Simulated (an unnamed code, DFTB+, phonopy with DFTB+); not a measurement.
# CoSi2 (Fm-3m): cheap methods against DFT phonons

Aim: how near do cheap force models come to DFT for the phonons of CoSi2 (Fm-3m)?

Method: DFT PBE, scalar-relativistic, plane waves, PAW (first level), in the unnamed code.

The database entry behind the starting cell differs from later determinations by our own check (0.1 to 0.3 % short, probably kX units), so it need not match the best structure at ambient conditions.

**1. Starting point**

It takes space group Fm-3m (No. 225, cubic). Conventional cell: a = 5.356 Å, b = 5.356 Å, c = 5.356 Å, α = 90.00°, β = 90.00°, γ = 90.00°. Co has 8 Si at 2.32 Å nearest. Si has 4 Co at 2.32 Å nearest. Farther neighbours are not listed.

**2. A first look**

A cheap run with smearing and empty bands tells whether the crystal has a gap, which sets the smearing width and the k meshes later on.

Contents of input.yaml:

```yaml
crystal:
  lattice:
    - [-2.678, 0.0, 2.678]
    - [0.0, 2.678, 2.678]
    - [-2.678, 2.678, 0.0]
  atoms:
    - { symbol: Co, position: [0.0, 0.0, 0.0] }
    - { symbol: Si, position: [0.75, 0.75, 0.75] }
    - { symbol: Si, position: [0.25, 0.25, 0.25] }
kpoints:
  mp_grid: { grid: [6, 6, 6] }
hamiltonian:
  xc: pbe
scf:
  occupations: { method: gaussian, width: 0.1 }
output:
  forces: true
  stress: true
  eigenvalues: true
```

Launch:

```sh
$ dft run input.yaml --threads 2 --pin off --max-ram 5120MiB --backend cpu --events-out ev --progress --plain --runs-dir out
```

Numbers of over 12 decimals in the logs are rounded to 6 here.

What it wrote:

```text
Engine: dft, x86_64-unknown-linux-gnu
Pseudopotentials: kind: paw
Pseudopotential: Co, paw, valence charge 17, recommended cutoff 420 eV (normal), Co.paw
Pseudopotential: Si, paw, valence charge 4, recommended cutoff 420 eV (normal), Si.paw
Functional definition: PBE
  parameter kappa = 0.804
  parameter beta = 0.066725
  exchange = pbe_x(kappa = kappa, mu = beta*pi^2/3)
  correlation = pbe_c(beta = beta)
Crystal: 3 atoms, lattice volume = 38.412 Å³
Basis set: ecut = 420 eV, 749 PW (Γ), exchange–correlation on 54×54×54 points (8 copies of the dense FFT grid, shifted against one another)
Bands: 17, of which v1, the nominal top of the filled ones, is band 13 counted from 1 (12 counted from 0)
Symmetry: 48 space group operations
Space group: Fm-3m (ITA 225), of the structure as read, at distance tolerance 3.4e-5 Å
k-points: 16 of 216
Non-local potential: Co, projectors of the file, l = 0: 3, l = 1: 2, l = 2: 3, l = 3: 1
[...]
E_ewald      = -2318.486437
  E_smearing   = -0.008633  (= −TS)
  E_closure    = 0.000000  (closes the sum)
  Σ components = -6399.170240   (vs F -6399.170240, Δ=0.00e0)
--- Forces (eV/Å), atoms counted from 1 ---
  atom   1  Co     0.00000000    -0.00000000    -0.00000000
  atom   2  Si     0.00000000    -0.00000000     0.00000000
  atom   3  Si     0.00000000     0.00000000     0.00000000
  max |Σ_I F_I| component: 1.02e-16 eV/Å
--- Stress (GPa, compression-positive) ---
        0.427974       0.000000       0.000000
       -0.000000       0.427974       0.000000
        0.000000       0.000000       0.427974
  P = ⅓ Tr σ = 0.4280 GPa (4.280 kbar)
--- Band table (eV; the first three rows and the last of 16) ---
  k-point 0: bands = [... 9 lower, 10.9844, 13.6399, 16.3085, 16.3085, 16.3085, 16.3232, 16.3232, 16.3232]
  k-point 1: bands = [... 9 lower, 10.8817, 13.0631, 14.6717, 14.8310, 14.8310, 17.2217, 17.2217, 17.9132]
  k-point 2: bands = [... 9 lower, 10.9087, 11.2821, 13.3371, 13.3371, 15.4814, 16.5202, 16.5202, 17.2498]
  k-point 15: bands = [... 9 lower, 10.8210, 10.9413, 11.4248, 12.0571, 15.3470, 17.2908, 18.1418, 21.3446]
[key lines of the parts left out:]
SCF converged after 7 iterations
Free energy (F): -6399.170240 eV
Fermi energy:    13.014867 eV
```

Elapsed: 0.23 s, on 2 threads of AMD EPYC 9R45, shared host; peak memory 0.34 GiB.

Numbers from this step:

| Quantity | Value |
| --- | --- |
| pressure | 0.4280 GPa |
| volume per atom | 12.80 Å³ |
| gap on the k-mesh | 0 eV |

No gap opens on this mesh, so smearing is kept; the start stands at 0.43 GPa.

**3. Relaxation**

Harmonic phonons need atoms free of forces, and the cell at zero pressure is wanted, so the reference level first brings cell and atoms to rest.

input.yaml, the sections that differ from step 2:

```yaml
kpoints:
  mp_grid: { grid: [12, 12, 12] }
output:
  forces: true
  stress: true
  eigenvalues: true
  write_density: true
  write_potential: true
  elf: true
  volumetric_format: npy
relax:
  adjacent_minimum: "off"
  f_tol: 0.005
  max_steps: 80
  cell: { stress_tol: 0.05 }
# crystal, hamiltonian, scf: as in step 2
```

What it wrote:

```text
[...]
Crystal: 3 atoms, lattice volume = 38.412 Å³
Basis set: ecut = 420 eV, 749 PW (Γ), exchange–correlation on 54×54×54 points (8 copies of the dense FFT grid, shifted against one another)
Bands: 17, of which v1, the nominal top of the filled ones, is band 13 counted from 1 (12 counted from 0)
Symmetry: 48 space group operations
[...]
k-points: 72 of 1728
[...]
SCF iter   1: F=—  HF=-6399.179572 eV  |F-HF|=—  |Δ(HF+E_count)|=         —  Δρ=6.48e-3  dr2=1.62e-2  ethr=1.77e-3  ⟨swp⟩=5.1  Hψ=6289  notcnv=0
[...]
SCF iter   8: F=-6399.178635 eV  HF=-6399.178635 eV  |F-HF|=2.18e-8  |Δ(HF+E_count)|=   2.21e-8  Δρ=1.05e-5  dr2=2.74e-8  ethr=4.00e-10  ⟨swp⟩=8.6  Hψ=6730  notcnv=0
SCF 1 converged in 8 iterations: F = -6399.178635 eV  dr2 = 2.74e-8
[...]
relax step   1: F+E_penalty+E_count = -6399.17863462 eV  Δ(F+E_penalty+E_count) = +0.000e0 eV  max|allowed force component| = 1.542e-17 eV/Å  Δτ_max = 0.0000 Å  P = +0.376 GPa  Ω = 38.412 Å³  (8 SCF iters, dr2 threshold 1.00e-7 eV, accepted)
[...]
relax step   2: F+E_penalty+E_count = -6399.17869117 eV  Δ(F+E_penalty+E_count) = -5.654e-5 eV  max|allowed force component| = 7.247e-17 eV/Å  Δτ_max = 0.0000 Å  P = +0.157 GPa  Ω = 38.458 Å³  energy of the carried Pulay correction = -2.050e-5 eV  (6 SCF iters, dr2 threshold 3.00e-7 eV, accepted)
[...]
relax step   4: F+E_penalty+E_count = -6399.17872322 eV  Δ(F+E_penalty+E_count) = -3.037e-5 eV  max|allowed force component| = 1.496e-16 eV/Å  Δτ_max = 0.0000 Å  P = +0.002 GPa  Ω = 38.491 Å³  stress off target by 2.50e-3 GPa  SCF on the basis re-selected at this cell (its energy is not comparable with the rows above)  (8 SCF iters)
basis re-selected at this cell: Δ(F+E_penalty+E_count) = -3.037e-5 eV, ΔP = +0.002 GPa vs the last step (what re-selecting the basis moved, of the pressure what is left beyond the Pulay correction that the steps carried, after the strain that the cell walked since its last selection, with what the two solves' SCF thresholds leave and, on support functions, any second-order correction that the steps lacked; it is no m [...]
SCF converged after 8 iterations
Free energy (F): -6399.178723 eV
[...]
Internal energy: -6399.174201 eV  (E = F + TS)
E sigma→0 (E₀):  -6399.176462 eV
Entropy (-TS):   -0.004523 eV (-1.508 meV/atom)
Fermi energy:    12.831407 eV
[...]
--- Stress (GPa, compression-positive) ---
        0.002497       0.000000      -0.000000
       -0.000000       0.002497       0.000000
       -0.000000       0.000000       0.002497
  P = ⅓ Tr σ = 0.0025 GPa (0.025 kbar)
--- Band table (eV; the first three rows and the last of 72) ---
  k-point 0: bands = [... 9 lower, 10.9516, 13.5864, 16.2742, 16.2742, 16.2742, 16.2770, 16.2770, 16.2770]
  k-point 1: bands = [... 9 lower, 10.9197, 13.6755, 14.8554, 15.5261, 15.5261, 17.0450, 17.0450, 17.7937]
  k-point 2: bands = [... 9 lower, 10.8494, 13.0240, 14.6233, 14.7925, 14.7925, 17.1776, 17.1776, 17.8705]
  k-point 71: bands = [... 9 lower, 10.5589, 10.9077, 11.4064, 12.1784, 16.4793, 16.4793, 18.6773, 19.4531]
--- Relaxed structure (3 steps of the walk, 3 accepted, 1 SCFs on fresh bases) ---
  F+E_penalty+E_count = -6399.17872322 eV   max|allowed force component| = 1.496e-16 eV/Å   (the final SCF, on the basis selected at the relaxed cell)
  cell:  # Å, volume = 38.4912 Å³
    - [-2.679851, 0, 2.679851]
    - [0, 2.679851, 2.679851]
    - [-2.679851, 2.679851, 0]
  atoms:
    - { symbol: Co, position: [0, 0, 0] }
    - { symbol: Si, position: [0.75, 0.75, 0.75] }
    - { symbol: Si, position: [0.25, 0.25, 0.25] }
```

Run time: 2.2 s. Hardware: 2 threads; peak memory 0.43 GiB.

Little changed from the start: no atom moved by 0.005 Å and no cell edge by 0.1 %.

Worked out from the results:

- pressure: 0.002497 GPa
- volume per atom: 12.83 Å³

**4. Tight relaxation**

Linear response wants forces and stress near zero, so the relaxation is tightened. Mesh or smearing change with it, which can move the cell a little.

Contents of input.yaml:

```yaml
crystal:
  lattice:
    - [-2.6798507343, 0.0, 2.6798507343]
    - [0.0, 2.6798507343, 2.6798507343]
    - [-2.6798507343, 2.6798507343, 0.0]
  atoms:
    - { symbol: Co, position: [0.0, 0.0, 0.0] }
    - { symbol: Si, position: [0.75, 0.75, 0.75] }
    - { symbol: Si, position: [0.25, 0.25, 0.25] }
kpoints:
  mp_grid: { grid: [12, 12, 12] }
hamiltonian:
  xc: pbe
scf:
  occupations: { method: methfessel_paxton, width: 0.15 }
output:
  forces: true
  stress: true
  eigenvalues: true
relax:
  adjacent_minimum: "off"
  f_tol: 0.001
  max_steps: 60
  cell: { stress_tol: 0.01 }
```

What it wrote:

```text
[...]
Crystal: 3 atoms, lattice volume = 38.491 Å³
Basis set: ecut = 420 eV, 749 PW (Γ), exchange–correlation on 54×54×54 points (8 copies of the dense FFT grid, shifted against one another)
Bands: 17, of which v1, the nominal top of the filled ones, is band 13 counted from 1 (12 counted from 0)
Symmetry: 48 space group operations
[...]
k-points: 72 of 1728
[...]
SCF iter   1: F=—  HF=-6399.177126 eV  |F-HF|=—  |Δ(HF+E_count)|=         —  Δρ=6.35e-3  dr2=1.56e-2  ethr=1.77e-3  ⟨swp⟩=5.0  Hψ=6200  notcnv=0
[...]
SCF iter   8: F=-6399.176259 eV  HF=-6399.176259 eV  |F-HF|=1.57e-8  |Δ(HF+E_count)|=   1.33e-8  S|Δr|=    0.00e0  Δρ=8.92e-6  dr2=1.94e-8  ethr=4.00e-10  ⟨swp⟩=4.7  Hψ=4097  notcnv=0
SCF 1 converged in 8 iterations: F = -6399.176259 eV  dr2 = 1.94e-8
[...]
relax step   1: F+E_penalty+E_count = -6399.17625895 eV  Δ(F+E_penalty+E_count) = +0.000e0 eV  max|allowed force component| = 2.159e-17 eV/Å  Δτ_max = 0.0000 Å  P = -0.011 GPa  Ω = 38.491 Å³  (8 SCF iters, dr2 threshold 1.00e-7 eV, accepted)
[...]
relax step   2: F+E_penalty+E_count = -6399.17625962 eV  Δ(F+E_penalty+E_count) = -6.715e-7 eV  max|allowed force component| = 8.635e-17 eV/Å  Δτ_max = 0.0000 Å  P = -0.005 GPa  Ω = 38.490 Å³  energy of the carried Pulay correction = +5.911e-7 eV  (4 SCF iters, dr2 threshold 2.88e-10 eV, accepted)
[...]
relax step   3: F+E_penalty+E_count = -6399.17625962 eV  Δ(F+E_penalty+E_count) = -1.000e-11 eV  max|allowed force component| = 8.327e-17 eV/Å  Δτ_max = 0.0000 Å  P = -0.005 GPa  Ω = 38.490 Å³  stress off target by 4.91e-3 GPa  SCF on the basis re-selected at this cell (its energy is not comparable with the rows above)  (7 SCF iters)
[...]
SCF converged after 7 iterations
Stability not checked: this state was not tested for a lower state beside it, because cold or Methfessel-Paxton smearing, or corrected tetrahedra, fill the levels in a way that the test cannot read (fill_not_monotonic; see scf.lower_state_search)
Free energy (F): -6399.176260 eV
[...]
Internal energy: -6399.177517 eV  (E = F + TS)
E sigma→0 (E₀):  -6399.176574 eV
Entropy (-TS):   0.001258 eV (0.419 meV/atom)
Fermi energy:    12.826447 eV
[...]
--- Stress (GPa, compression-positive) ---
       -0.004907       0.000000       0.000000
        0.000000      -0.004907       0.000000
        0.000000       0.000000      -0.004907
  P = ⅓ Tr σ = -0.0049 GPa (-0.049 kbar)
--- Band table (eV; the first three rows and the last of 72) ---
  k-point 0: bands = [... 9 lower, 10.9523, 13.5873, 16.2749, 16.2749, 16.2749, 16.2779, 16.2779, 16.2779]
  k-point 1: bands = [... 9 lower, 10.9203, 13.6764, 14.8561, 15.5269, 15.5269, 17.0458, 17.0458, 17.7945]
  k-point 2: bands = [... 9 lower, 10.8501, 13.0247, 14.6241, 14.7932, 14.7932, 17.1784, 17.1784, 17.8712]
  k-point 71: bands = [... 9 lower, 10.5595, 10.9085, 11.4072, 12.1791, 16.4801, 16.4801, 18.6780, 19.4538]
--- Relaxed structure (2 steps of the walk, 2 accepted, 1 SCFs on fresh bases) ---
[...]
cell:  # Å, volume = 38.4899 Å³
    - [-2.679820, 0, 2.679820]
    - [0, 2.679820, 2.679820]
    - [-2.679820, 2.679820, 0]
  atoms:
    - { symbol: Co, position: [0, 0, 0] }
    - { symbol: Si, position: [0.750000, 0.750000, 0.750000] }
    - { symbol: Si, position: [0.25, 0.25, 0.25] }
```

It took 1.6 s on 2 threads; peak memory 0.42 GiB; 3 s of CPU time.

Little changed from the start: no atom moved by 0.005 Å and no cell edge by 0.1 %.

Numbers from this step:

```
pressure : -0.004907 GPa
```

The pressure is down to 0.005 GPa, small enough for phonons.

**5. Linear response in the unnamed code**

Linear response needs no supercell and no finite shift, so it serves as the reference.

Contents of input.yaml:

```yaml
crystal:
  lattice:
    - [-2.6798197573, 0.0, 2.6798197573]
    - [0.0, 2.6798197573, 2.6798197573]
    - [-2.6798197573, 2.6798197573, 0.0]
  atoms:
    - { symbol: Co, position: [0.0, 0.0, 0.0] }
    - { symbol: Si, position: [0.75, 0.75, 0.75] }
    - { symbol: Si, position: [0.25, 0.25, 0.25] }
kpoints:
  mp_grid: { grid: [12, 12, 12] }
hamiltonian:
  xc: pbe
scf:
  occupations: { method: methfessel_paxton, width: 0.15 }
output:
  eigenvalues: true
phonons:
  method: dfpt
  qmesh: [3, 3, 3]
  temperatures: { t_max: 1000, t_step: 50 }
  qpath:
    path:
      - [[0.0, 0.0, 0.0], [0.0, 0.5, 0.5], [0.0, 0.625, 0.375]]
      - [[-0.375, 0.375, 0.0], [0.0, 0.0, 0.0], [0.0, 0.5, 0.0], [-0.25, 0.5, 0.25], [0.0, 0.5, 0.5]]
    npoints: 12
```

What it wrote:

```text
[...]
Crystal: 3 atoms, lattice volume = 38.490 Å³
Basis set: ecut = 420 eV, 749 PW (Γ), exchange–correlation on 54×54×54 points (8 copies of the dense FFT grid, shifted against one another)
Bands: 17, of which v1, the nominal top of the filled ones, is band 13 counted from 1 (12 counted from 0)
Symmetry: 48 space group operations
k-points: 72 of 1728
[...]
SCF iter   1: F=—  HF=-6399.177118 eV  |F-HF|=—  |Δ(HF+E_count)|=         —  Δρ=6.35e-3  dr2=1.56e-2  ethr=1.77e-3  ⟨swp⟩=5.0  Hψ=6200  notcnv=0
[...]
SCF iter   9: F=-6399.176260 eV  HF=-6399.176260 eV  |F-HF|=1.82e-12  |Δ(HF+E_count)|=   1.72e-9  S|Δr|=    0.00e0  Δρ=1.52e-7  dr2=4.87e-12  ethr=1.00e-12  ⟨swp⟩=6.6  Hψ=6705  notcnv=0
SCF 1 converged in 9 iterations: F = -6399.176260 eV  dr2 = 4.87e-12
[...]
phonons: the bands overlap, so this run is a metal and interpolates without the dipole-dipole term. If the crystal is really an insulator or semiconductor, its LO-TO splitting is missing
NSCF: frozen V_eff on 72 k-points
[...]
DFPT response loops at q = (0, 0, 0) (fractional): preconditioner auto → Kerker (q_TF=auto, 2.539 Å⁻¹) (partly filled bands, converged f_vac=0.000); β = 1.00, the filter's whole step (`scf.mixing.beta` (0.50) is not read by the response loops under this deck's `scf.mixing.preconditioner`; to damp them name `kerker` or `kerker_dos`, under which they read `scf.mixing.beta`, and type it under 1.00, their step now; both keys bind the ground state too); Broyden in place of MSR1
[...]
SCF converged after 9 iterations
[...]
Free energy (F): -6399.176260 eV
[...]
Internal energy: -6399.177517 eV  (E = F + TS)
E sigma→0 (E₀):  -6399.176574 eV
Entropy (-TS):   0.001258 eV (0.419 meV/atom)
Fermi energy:    12.826448 eV
[...]
--- Band table (eV; the first three rows and the last of 72) ---
  k-point 0: bands = [... 9 lower, 10.9523, 13.5873, 16.2749, 16.2749, 16.2749, 16.2779, 16.2779, 16.2779]
  k-point 1: bands = [... 9 lower, 10.9203, 13.6764, 14.8561, 15.5269, 15.5269, 17.0458, 17.0458, 17.7945]
  k-point 2: bands = [... 9 lower, 10.8501, 13.0247, 14.6241, 14.7932, 14.7932, 17.1784, 17.1784, 17.8712]
  k-point 71: bands = [... 9 lower, 10.5595, 10.9085, 11.4072, 12.1791, 16.4801, 16.4801, 18.6780, 19.4538]
--- Phonons (Γ-DFPT): 2 representative perturbations + reference (Σ response iterations 6) ---
  ASR residual: 1.168e-4 → 0.000e0 eV/Å²; symmetrization residual: 1.710e-6 eV/Å²
  ASR residual per site (eV/Å²): 1.17e-4 3.90e-5 3.90e-5
  Γ frequencies (cm⁻¹): 0.00 0.00 0.00 330.87 330.87 330.87 331.75 331.75 331.75
--- Phonons (arbitrary-q DFPT): 4 irreducible q on the 3×3×3 mesh ---
  q = [0.0000, 0.0000, 0.0000] (star 1, of the zone-centre solve; hermiticity 2.95e-7, symmetrization 1.19e-13): 0.00 0.00 0.00 330.87 330.87 330.87 331.75 331.75 331.75
  q = [0.0000, 0.0000, 0.3333] (star 8, 2 solved perturbations on 936 of 1728 k-point pairs; hermiticity 2.87e-7, symmetrization 3.60e-12): 99.56 99.56 234.86 307.87 307.87 309.98 350.87 350.87 361.95
  q = [0.0000, 0.3333, 0.3333] (star 6, 4 solved perturbations in 1608 linear systems a pass and spin channel, the states on 510 of 1728 k-point pairs; hermiticity 1.92e-7, symmetrization 1.32e-11): 149.79 149.79 244.99 280.73 280.73 284.56 369.32 369.32 373.72
[...]
sum rule: each row above includes the acoustic sum rule's correction from the zone centre's row sums; it moved no ω² by more than (0.73 cm⁻¹)²
  mesh force constants: q→R imaginary residual 1.54e-16; ASR residual 1.168e-4 → 0.000e0 eV/Å²; symmetrization residual 5.329e-15 eV/Å²
  interpolated dispersion: 74 rows × 9 modes
  density of states and harmonic sums: on the 21×21×21 q-mesh, interpolated from the force constants of a 3×3×3 supercell (no non-analytic term)
  largest difference from the sums on the solved wave vectors: F 2.12e-2 eV, S 3.07e-5 and C_V 9.55e-6 eV/K
  zero-point energy: 0.155445 eV/cell   skipped modes (ω ≤ 0): 3   left out of the sums: 3.60e-5 of the cell's modes: C_V's classical limit lies that fraction below 3 k_B per atom; for a crystal, a wire or a layer, F and S can be off by more, and a phonons.interpolated_qmesh denser along its periods is the remedy for the sampling
```

It took 81 s on 2 threads; peak memory 1.7 GiB.

Numbers from this step:

```yaml
sum_rule_residual_before_enforcement: 1.17e-4 eV/Å²
lowest_frequency_on_the_path: 0 cm⁻¹
share_of_modes_beyond_3i_cm_minus1_on_the_dense_interpolated_mesh: 0
mean_frequency: 278.6 cm⁻¹
debye_temperature_second_moment: 541 K
logarithmic_mean_frequency: 261.1 cm⁻¹
highest_optical_zone_centre_mode_no_lo_to_term: 331.8 cm⁻¹
lowest_optical_zone_centre_mode: 330.9 cm⁻¹
lowest_mode_on_the_q_mesh_acoustic_ones_at_the_zone_centre_apart: 99.56 cm⁻¹
zero_point_energy_per_atom: 51.81 meV
heat_capacity_at_300_k: 21.33 J/(mol atoms K)
vibrational_entropy_at_300_k: 21.25 J/(mol atoms K)
```

Frequencies (cm⁻¹) at each irreducible wavevector; negative means imaginary. Frequencies by wavevector:

```tsv
q (fractions)	star	mode 1	mode 2	mode 3	mode 4	mode 5	mode 6	mode 7	mode 8	mode 9
0 0 0	1	0	0	0	330.9	330.9	330.9	331.8	331.8	331.8
0 0 0.3333	8	99.56	99.56	234.9	307.9	307.9	310	350.9	350.9	361.9
0 0.3333 0.3333	6	149.8	149.8	245	280.7	280.7	284.6	369.3	369.3	373.7
0 0.3333 -0.3333	12	146.7	224	240	263.3	288.6	325.2	360.8	365.9	377.4
```

No LO-TO term; unit eigenvectors of the mass-weighted matrix. The modes at Γ (shares of kinetic energy by element, %):

```tsv
mode	frequency (cm⁻¹)	Co %	Si %
1	0.0	51	49
2	0.0	51	49
3	0.0	51	49
4	330.9	49	51
5	330.9	49	51
6	330.9	49	51
7	331.7	0	100
8	331.7	0	100
9	331.7	0	100
```

Displacements in mode 4 (330.9 cm⁻¹), the largest set to 1:
```
Co1  0.04 -0.29  0.95
Si2 -0.05  0.31 -1.00
Si3 -0.05  0.31 -1.00
```

Displacements in mode 8 (331.7 cm⁻¹), the largest set to 1:
```
Co1  0.00  0.00  0.00
Si2  0.15 -0.91  1.00
Si3 -0.15  0.91 -1.00
```

The lowest mode on the 3×3×3 mesh, acoustic ones at Γ apart, lies at 100 cm⁻¹.

**6. Displaced cells, DFTB+ GFN1-xTB**

Moving one atom of a 3×3×3 supercell by 0.03 Å and reading all forces gives a row of force constants; symmetry keeps the number of cells small. Extended tight binding keeps a minimal basis and fitted matrix elements, to save cost against DFT; its parameters were fitted to molecules.

This step: GFN1-xTB tight binding, periodic (DFTB+ 25.1).

Contents of forces.py:

```python
import os
import numpy as np
from ase.io import read, write
from ase.units import Rydberg
from ase.calculators.dftb import Dftb
from glob import glob

def calculator(label):
    return Dftb(label=label, directory=label, kpts={'size': (4, 4, 4), 'gamma': True}, Hamiltonian_='xTB', Hamiltonian_Method='GFN1-xTB', Hamiltonian_SCCTolerance=1e-8, Hamiltonian_MaxSCCIterations=200, Hamiltonian_Filling='Fermi { Temperature [K] = 1160 }', Hamiltonian_Mixer='Broyden { MixingParameter = 0.1 }')

forces = []
for name in sorted(glob('POSCAR-*')):
    atoms = read(name, format='vasp')
    atoms.calc = calculator(name.replace('POSCAR', 'disp'))
    forces.append(atoms.get_forces())
    print(name, 'energy', round(atoms.get_potential_energy(), 6), 'eV  largest force', round(float(abs(forces[-1]).max()), 5), 'eV/A', flush=True)
np.save('forces.npy', np.array(forces))
```

Contents of POSCAR:

```
Co Si
 1.0000000000000000
    -2.6798197573339388    0.0000000000000000    2.6798197573339388
     0.0000000000000000    2.6798197573339388    2.6798197573339388
    -2.6798197573339388    2.6798197573339388    0.0000000000000000
 Co  Si 
   1   2
Direct
  0.0000000000000000 -0.0000000000000000 -0.0000000000000000
  0.7500000000000001  0.7500000000000001  0.7500000000000001
  0.2500000000000000  0.2500000000000000  0.2500000000000000
```

Contents of displace.py:

```python
import phonopy
from phonopy.interface.calculator import read_crystal_structure, write_supercells_with_displacements
cell, info = read_crystal_structure('POSCAR', interface_mode='vasp')
ph = phonopy.Phonopy(cell, supercell_matrix=[3, 3, 3], primitive_matrix='P')
ph.generate_displacements(distance=0.03)
write_supercells_with_displacements('vasp', ph.supercell, ph.supercells_with_displacements)
ph.save('phonopy_disp.yaml')
print(len(ph.supercells_with_displacements), 'displaced supercells of', len(ph.supercell), 'atoms')
```

Launch:

```sh
$ python displace.py
$ OMP_NUM_THREADS=2 python forces.py
```

What it wrote:

```text
POSCAR-001 energy -5308.734771 eV  largest force 0.37072 eV/A
POSCAR-002 energy -5308.7367 eV  largest force 0.28085 eV/A
```

The largest force components lie between 0.28 and 0.37 eV/Å.

[end of part 1 of 3]

[Host names and launcher messages were left out of these logs when they were recorded.]

[Logs are printed without paths, hosts, clocks, repeated set-up lines and the standing remarks that a program may print on its own settings, such as how far it seeks lower states.]

[Hosts, paths, dates, database ids (printed as entryN), source tags and the programs' standing remarks are cut or masked in the printed files.]
